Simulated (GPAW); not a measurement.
**How the form of the self-energy moves the gap of LiBr (Fm-3m)**

Symmetry: Fm-3m, No. 225, cubic system. The conventional cell has a = 5.501 Å, b = 5.501 Å, c = 5.501 Å, α = 90.00°, β = 90.00°, γ = 90.00°. Nearest to Li lie 6 Br at 2.75 Å. Nearest to Br lie 6 Li at 2.75 Å. Farther neighbours and most contacts between anions are not listed.

```xyz
2
Lattice="0.0000 2.7507 2.7506 2.7506 0.0000 2.7506 2.7506 2.7507 0.0000" Properties=species:S:1:pos:R:3 pbc="T T T"
Li    0.0000    0.0000    0.0000
Br    2.7506    2.7507    2.7506
```

| Item | Value |
| --- | --- |
| method | DFT, PBE, plane waves, PAW (and 1 further level or step) |
| program | GPAW 26.7.0 |
| settings of one run | cutoff 600 eV, GPAW PAW setups 1.2.1 data release, 4×4×4 k-mesh, nbands 142 |
| cost | 3 runs, 1.9 min in all on 4 MPI ranks of Arm Neoverse V2, shared host (the runs of this entry) |
| notes | The cell and positions come from the Crystallography Open Database and are kept as given unless a step says otherwise. Limits: no spin-orbit coupling. Bands and cutoff are finite, so the gap is not at the basis limit. The miss can reach some tenths of an eV and take either sign; the mesh is an error of its own. The 4×4×4 mesh is coarse for this cell, which bears on the long-range parts of exchange and screening. |
| G0W0, Godby-Needs plasmon pole | 7.119 eV |
| G0W0 with rALDA vertex | 7.085 eV |
| known limits | not at the basis limit; no spin-orbit coupling; coarse k mesh |

G0W0 with rALDA vertex: −0.034 eV against G0W0, Godby-Needs plasmon pole, at other bands or cutoff, so not like for like. With the rALDA kernel as a vertex the gap is 6.92 eV (in the polarisability), 7.34 eV (in the self-energy) and 7.16 eV (in both), against 7.12 eV without.

[Paths, hosts, dates, memory and timing lines, banners, echoed tables and standing remarks are left out of the program output.]

[Logs are printed without paths, hosts, clocks, repeated set-up lines and the standing remarks that a program may print on its own settings, such as how far it seeks lower states.]

[Runs of the session that timed out or met a known fault of the program may be left out.]

[Hosts, paths, dates, database ids (printed as entryN), source tags and the programs' standing remarks are cut or masked in the printed files.]
